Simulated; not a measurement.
**Debugging a many-body input for HgS (P3_221)**

A first try at the G0W0 gap of HgS (P3_221), what the program said, and an input that works.

Program: an electronic-structure code. Level of theory: G0W0 on PBE, plane waves, PAW. Results are calculated unless marked as measured.

**1. Set-up**

Symmetry: P3_221, No. 154, trigonal system. The conventional cell has a = 4.431 Å, b = 4.431 Å, c = 9.746 Å, α = 90.00°, β = 90.00°, γ = 120.00°. Nearest to Hg lie 2 S at 2.39 Å. S has 2 Hg at 2.39 Å nearest. Farther neighbours and most contacts between anions are not listed.

The cell and positions are those that the Materials Project relaxed with its own functionals (PBE, PBE+U or r2SCAN), kept fixed. Spin-orbit coupling is left out unless a step names it. The default PAW set here is soft_2. Its files were made with PBE.

**2. First try**

Contents of input.yaml:

```yaml
crystal:
  lattice:
    - [4.4307081365, 0.0, 0.0]
    - [-2.2153540683, 3.837105803, 0.0]
    - [0.0, 0.0, 9.745591]
  atoms:
    - { symbol: Hg, position: [0.24155, 0.0, 0.66666667] }
    - { symbol: Hg, position: [0.75845, 0.75845, 0.0] }
    - { symbol: Hg, position: [0.0, 0.24155, 0.33333333] }
    - { symbol: S, position: [0.543488, 0.0, 0.16666667] }
    - { symbol: S, position: [0.456512, 0.456512, 0.5] }
    - { symbol: S, position: [0.0, 0.543488, 0.83333333] }
kpoints:
  mp_grid: { grid: [2, 2, 2] }
hamiltonian:
  xc: pbe
scf:
  occupations: { method: fixed }
gw:
  n_empty_bands: 269
  ecut_chi: 80
  qp_bands: [v2, c2]
  qp_kpoints: band_edges
  screening: { model: contour_deformation }
```

Command:

```sh
> dft run input.yaml --threads 3 --pin off --max-ram 64512MiB --backend cuda --events-out ev --progress --plain --runs-dir out --devices 1 --max-vram 24GiB  # rebuilt from the run's record
```

Numbers of over 12 decimals in the logs are rounded to 6 here.

What it wrote:

```text
GPUs: using 1 of 1 available (devices: 1).
Engine: dft, x86_64-unknown-linux-gnu
Pseudopotentials: kind: paw
Pseudopotential: Hg, paw, valence charge 20, recommended cutoff 420 eV (normal), Hg.paw
Pseudopotential: S, paw, valence charge 6, recommended cutoff 420 eV (normal), S.paw
Functional definition: PBE
  parameter kappa = 0.804
  parameter beta = 0.066725
  exchange = pbe_x(kappa = kappa, mu = beta*pi^2/3)
  correlation = pbe_c(beta = beta)
concurrent solve slots: 2 of 3 are kept, ahead of what memory takes: no pass of the eigensolver takes more rounds on 2
device memory: the entry about to start is reckoned to put 1.8 GiB on a device that reports 73.5 GiB free (of which the cap on the GPU budget leaves the run 24.0 GiB)
GPU FFT provider: cuFFT
GPU libraries: cuBLAS 13.8.2, cuFFT 12.4.0, cuSOLVER 12.3.4
Crystal: 6 atoms, lattice volume = 165.686 Å³
Basis set: ecut = 420 eV, 3267 PW (Γ)
Bands: 47, of which v1, the nominal top of the filled ones, is band 39 counted from 1 (38 counted from 0)
Symmetry: 6 space group operations
Space group: P3221 (ITA 154), of the structure as read, at distance tolerance 5.5e-5 Å
k-points: 4 of 8
Non-local potential: Hg, projectors of the file, l = 0: 3, l = 1: 2, l = 2: 2, l = 3: 1
Non-local potential: S, projectors of the file, l = 0: 2, l = 1: 2, l = 2: 2
PAW form: soft (Blöchl's): semilocal exchange-correlation on the pseudo side does not see the compensation charge
PAW one-centre angular grid: Hg, 590 points (default); XC on 64 Gauss nodes
PAW one-centre angular grid: S, 110 points (default); XC on 64 Gauss nodes
Initial density: superposition of atomic densities (neutral atoms: chi_scale 0, normalization atom), corrected by the library's trained network
Initial wavefunctions: pseudopotential atomic-orbital guess
GPU buffer pool allocated for 64800 grid points (all kernels)
GPU transforms: local potential and band sums: pruned to the plane-wave sphere, on 30×30×72
Functional: x = pbe(κ = 0.804, μ = 0.219515), c = pbe(β = 0.066725)
SCF iter   1: F=—  HF=-44146.989938 eV  |F-HF|=—  |Δ(HF+E_count)|=         —  Δρ=3.52e-3  dr2=2.96e-2  ethr=1.77e-3  ⟨swp⟩=5.0  Hψ=706  notcnv=0  defer=18
preconditioner: auto → Resta (q_TF=auto, 2.406 Å⁻¹)  ε∞=5.6  [insulator: Δε(μ)=1.702 eV  Ē_g=9.885 eV  n_scr=36 (ndim 8)  ℏωp=21.2 eV  f_vac=0.078  ε∞_Penn≈5.6]
SCF iter   2: F=—  HF=-44146.983812 eV  |F-HF|=—  |Δ(HF+E_count)|=   6.13e-3  Δρ=1.66e-3  dr2=5.66e-3  ethr=3.80e-5  ⟨swp⟩=2.0  Hψ=297  notcnv=0  defer=23
SCF iter   3: F=—  HF=-44146.983327 eV  |F-HF|=—  |Δ(HF+E_count)|=   4.85e-4  Δρ=4.70e-4  dr2=5.02e-4  ethr=7.26e-6  ⟨swp⟩=2.0  Hψ=268  notcnv=0  defer=23
SCF iter   4: F=—  HF=-44146.983553 eV  |F-HF|=—  |Δ(HF+E_count)|=   2.26e-4  Δρ=1.29e-4  dr2=4.53e-5  ethr=6.44e-7  ⟨swp⟩=2.0  Hψ=240  notcnv=0  defer=23
SCF iter   5: F=—  HF=-44146.983599 eV  |F-HF|=—  |Δ(HF+E_count)|=   4.62e-5  Δρ=4.77e-5  dr2=3.84e-6  ethr=5.81e-8  ⟨swp⟩=2.0  Hψ=277  notcnv=0  defer=13
SCF iter   6: F=—  HF=-44146.983604 eV  |F-HF|=—  |Δ(HF+E_count)|=   4.83e-6  Δρ=9.84e-6  dr2=1.50e-7  ethr=4.92e-9  ⟨swp⟩=2.0  Hψ=303  notcnv=0  defer=16
SCF iter   7: F=-44146.983604 eV  HF=-44146.983604 eV  |F-HF|=1.03e-8  |Δ(HF+E_count)|=   3.13e-7  Δρ=1.64e-6  dr2=5.98e-9  ethr=1.28e-10  ⟨swp⟩=9.8  Hψ=651  notcnv=0
SCF 1 converged in 7 iterations: F = -44146.983604 eV  dr2 = 5.98e-9
[...]
concurrent solve slots: 2 of 3 are kept, ahead of what memory takes: no pass of the eigensolver takes more rounds on 2
device memory: the entry about to start is reckoned to put 2.2 GiB on a device that reports 73.8 GiB free (of which the cap on the GPU budget leaves the run 24.0 GiB)
NSCF: frozen V_eff on 4 k-points
[...]
concurrent solve slots: 2 of 3 are kept, ahead of what memory takes: no pass of the eigensolver takes more rounds on 2
device memory: the entry about to start is reckoned to put 2.9 GiB on a device that reports 73.8 GiB free (of which the cap on the GPU budget leaves the run 24.0 GiB)
NSCF: frozen V_eff on 4 k-points
G₀W₀ screening: q 1/4
[... further progress lines ...]
device memory: the entry about to start is reckoned to put 0.8 GiB on a device that reports 69.9 GiB free (of which the cap on the GPU budget leaves the run 24.0 GiB)
NSCF: frozen V_eff on 1 k-points
device memory: the entry about to start is reckoned to put 0.8 GiB on a device that reports 69.9 GiB free (of which the cap on the GPU budget leaves the run 24.0 GiB)
NSCF: frozen V_eff on 1 k-points
SCF converged after 7 iterations
Free energy (F): -44146.983604 eV
Harris-Foulkes:  -44146.983604 eV  (|F-HF|=1.03e-8)
Internal energy: -44146.983604 eV  (E = F + TS)
E sigma→0 (E₀):  -44146.983604 eV
Fermi energy:    6.558965 eV
--- Per-component energies (eV) ---
  E_band       = -1583.178166
  E_kinetic    = 2127.203987
  E_local      = -10645.568915  (includes V_loc(G=0)·N_el)
  E_nonlocal   = 303.007531
  E_hartree    = 4508.006268
  E_xc         = -950.055092
  E_vxc        = -1045.460778  (∫ρ·V_xc dr)
  E_paw        = -31633.597665  (= ΣΔE_a)
  E_vpaw       = -1338.374471  (= ΣTr[D̂ρ^β])
  E_aug_tail   = 0.002784  (compensation charges beyond the density's cutoff)
  E_ewald      = -7855.982503
  E_smearing   = -0.000000  (= −TS)
  E_closure    = 0.000000  (closes the sum)
  Σ components = -44146.983604   (vs F -44146.983604, Δ=0.00e0)
--- Band table (eV) ---
  k-point 0: bands = [... 35 lower, 5.3417, 6.4613, 6.5495, 6.5495, 8.2262, 9.9765, 9.9765, 11.1950, ... 4 higher]
  k-point 1: bands = [... 35 lower, 5.4111, 6.4998, 6.5590, 6.5590, 9.0063, 9.0063, 9.7510, 11.0717, ... 4 higher]
  k-point 2: bands = [... 35 lower, 4.9927, 5.8149, 6.0371, 6.1708, 8.7918, 9.6714, 9.8356, 10.0752, ... 4 higher]
  k-point 3: bands = [... 35 lower, 5.0833, 5.1797, 6.1129, 6.1211, 8.8885, 9.5909, 9.8539, 10.5548, ... 4 higher]
--- G₀W₀: contour deformation, 7 samples at zero and on the imaginary axis and 1 off it, 8 q-points, 269 empty bands' worth ---
  eigenvalues of the whole cell's RPA ε∞ on this k-mesh (on a slab, of 1 + 4πα/V) = 7.4032, 7.4032, 9.3248; static W/v taken at q = 0 is 0.142809
  bands read: the sum over 308 bands ends inside a degenerate multiplet in 1 slot, whose members it reads at an even weight; the widest, k=0: bands 308 to 309 (counted from 1) at 1/2 each
  gw.qp_kpoints: band_edges: 4 of 4 stored k-points solved, in 1 pass; an edge of the gap read off the rows below is read off those points alone
    ik  band        ε_KS         Σx   Σc(E_QP)       V_xc       Z   E_QP_lin       E_QP  E_QP is
     0    38      6.5495   -20.2157     3.0492   -16.7155  0.7245     6.0933     6.0985  root
     0    39      6.5495   -20.2157     3.0492   -16.7155  0.7245     6.0933     6.0985  root
     0    40      8.2262   -14.4111    -2.7706   -17.6344  0.7663     8.6817     8.6790  root
     0    41      9.9765    -9.4768    -3.8430   -13.6903  0.7632    10.3515    10.3469  root
     1    38      6.5590   -20.3028     3.0106   -16.8399  0.7256     6.1015     6.1066  root
     1    39      6.5590   -20.3028     3.0106   -16.8399  0.7256     6.1015     6.1066  root
     1    40      9.0063   -13.0144    -3.3657   -16.9009  0.7589     9.5328     9.5270  root
     1    41      9.0063   -13.0144    -3.3657   -16.9009  0.7589     9.5328     9.5270  root
     2    38      6.0371   -19.7417     2.8792   -16.3978  0.7246     5.5666     5.5725  root
     2    39      6.1708   -19.5142     2.9308   -16.0982  0.7252     5.6792     5.6856  root
     2    40      8.7918    -9.6445    -3.3596   -13.3706  0.7797     9.1603     9.1583  root
     2    41      9.6714   -11.7178    -3.6620   -15.9385  0.7562    10.2367    10.2300  root
     3    38      6.1129   -19.1892     2.9436   -15.7580  0.7228     5.6185     5.6252  root
     3    39      6.1211   -19.0477     2.7287   -15.8769  0.7263     5.6740     5.6791  root
     3    40      8.8885   -11.8442    -3.3314   -15.6639  0.7704     9.3807     9.3768  root
     3    41      9.5909   -11.5485    -3.5519   -15.6534  0.7557    10.1513    10.1439  root
```

Wall time 5 s (1 × NVIDIA H100 80GB HBM3 (shared by 3 runs) with 3 threads of AMD EPYC 7R13 (Zen 3), shared host); peak memory 1.2 GiB; 5.8 s of CPU time.

Q: What is the fault?

The run ended normally, though the input holds a fault or crude settings.

The fault: G0W0 on a mesh far too coarse. So few points can't sample the density or the screening, and the band edges may lie elsewhere in the zone.

It printed a gap of 2.57 eV, which is an artefact of the settings.

**3. A better input**

G0W0 replaces the xc potential by the self-energy, built once from these orbitals. Only a window of levels is corrected, while the sums run over the empty bands that the input names.

Changes to input.yaml since step 2:

```diff
@@ -13,3 +13,3 @@
 kpoints:
-  mp_grid: { grid: [2, 2, 2] }
+  mp_grid: { grid: [6, 6, 2] }
 hamiltonian:
@@ -19,4 +19,4 @@
 gw:
-  n_empty_bands: 269
-  ecut_chi: 80
+  n_empty_bands: 457
+  ecut_chi: 114
   qp_bands: [v2, c2]
```

What it wrote:

```text
GPUs: using 1 of 1 available (devices: 1).
[...]
GPU FFT provider: cuFFT
GPU libraries: cuBLAS 13.8.2, cuFFT 12.4.0, cuSOLVER 12.3.4
Crystal: 6 atoms, lattice volume = 165.686 Å³
Basis set: ecut = 420 eV, 3267 PW (Γ)
Bands: 47, of which v1, the nominal top of the filled ones, is band 39 counted from 1 (38 counted from 0)
[... 1 set-up line as in the run before ...]
[...]
k-points: 14 of 72 (time reversal used)
[...]
GPU buffer pool allocated for 64800 grid points (all kernels)
[...]
SCF iter   1: F=—  HF=-44147.460538 eV  |F-HF|=—  |Δ(HF+E_count)|=         —  Δρ=1.25e-3  dr2=2.07e-3  ethr=1.77e-3  ⟨swp⟩=5.0  Hψ=2412  notcnv=0  defer=76
[...]
SCF iter   6: F=-44147.461770 eV  HF=-44147.461770 eV  |F-HF|=2.42e-8  |Δ(HF+E_count)|=   3.34e-7  Δρ=3.52e-6  dr2=2.54e-8  ethr=1.28e-10  ⟨swp⟩=10.1  Hψ=2487  notcnv=0
SCF 1 converged in 6 iterations: F = -44147.461770 eV  dr2 = 2.54e-8
[...]
0    38      6.4735   -19.8649     2.4954   -16.7529  0.7313     5.8486     5.8570  root
     0    39      6.4735   -19.8649     2.4954   -16.7529  0.7313     5.8486     5.8570  root
     0    40      8.1823   -14.5419    -2.7803   -17.6580  0.7712     8.5192     8.5180  root
     0    41      9.9375    -9.7560    -3.6990   -13.7636  0.7750    10.2478    10.2461  root
     1    38      6.4852   -20.0208     2.5186   -16.8784  0.7315     5.8529     5.8615  root
     1    39      6.4852   -20.0208     2.5186   -16.8784  0.7315     5.8529     5.8615  root
     1    40      8.9604   -13.1450    -3.3560   -16.9192  0.7664     9.3811     9.3786  root
     1    41      8.9604   -13.1450    -3.3560   -16.9192  0.7664     9.3811     9.3786  root
[...]
13    38      5.1984   -18.0885     2.8295   -14.5832  0.7108     4.5047     4.5227  root
    13    39      5.9864   -18.9958     2.3780   -15.9498  0.7347     5.3076     5.3185  root
    13    40      9.5588   -10.7720    -3.6976   -14.9242  0.7658    10.0169    10.0134  root
    13    41      9.9224   -11.8559    -3.9441   -16.3139  0.7545    10.4418    10.4362  root
[key lines of the parts left out:]
SCF converged after 6 iterations
Free energy (F): -44147.461770 eV
Fermi energy:    6.485242 eV
```

The job ended after 24 s (1 × NVIDIA H100 80GB HBM3 (shared by 3 runs) with 3 threads; peak memory 2.1 GiB; 43 s of CPU time).

Numbers from this step:

| Property | Result |
| --- | --- |
| bands summed | 496 |
| RPA ε∞ on this mesh (eigenvalues) | 5.538, 5.538, 7.731 |
| plane waves in the screening matrix | 461 |
| q-points in the mesh | 72 |
| G0W0 gap on the mesh | 2.657 eV |
| k of the valence top | 0, 0, -0.5 |
| k of the conduction bottom | 0, 0, 0 |
| starting gap on the mesh | 1.697 eV |
| Z at the valence top | 0.7315 |
| Z at the conduction bottom | 0.7712 |
| least direct G0W0 gap on the computed points | 2.661 eV |

The gap on the mesh goes from 1.70 eV to 2.66 eV, a correction of +0.96 eV. Between the two edge states, bare exchange in place of the xc potential would open the gap by 6.26 eV, and correlation takes back 5.30 eV.

**4. Summary of results**

```
first try  : converged after 5 s
better run : G0W0 gap on the mesh 2.66 eV (6×6×2 mesh, 457 empty bands, screening to 114 eV)
```

In words: The second run differs in: mesh, empty bands and screening cutoff (eV). Bands and cutoff are finite, so the gap is not at the basis limit. The miss can reach some tenths of an eV and take either sign; the mesh is an error of its own. The many-body steps are scalar-relativistic: spin-orbit coupling is not in them.

[Paths, hosts, dates, memory and timing lines, banners, echoed tables and standing remarks are left out of the program output.]

[Logs are printed without paths, hosts, clocks, repeated set-up lines and the standing remarks that a program may print on its own settings, such as how far it seeks lower states.]

[Runs of the session that timed out or met a known fault of the program may be left out.]

[Cells called generated may have been cut or substituted from an entry of the Crystallography Open Database or the Materials Project.]

[Hosts, paths, dates, database ids (printed as entryN), source tags and the programs' standing remarks are cut or masked in the printed files.]
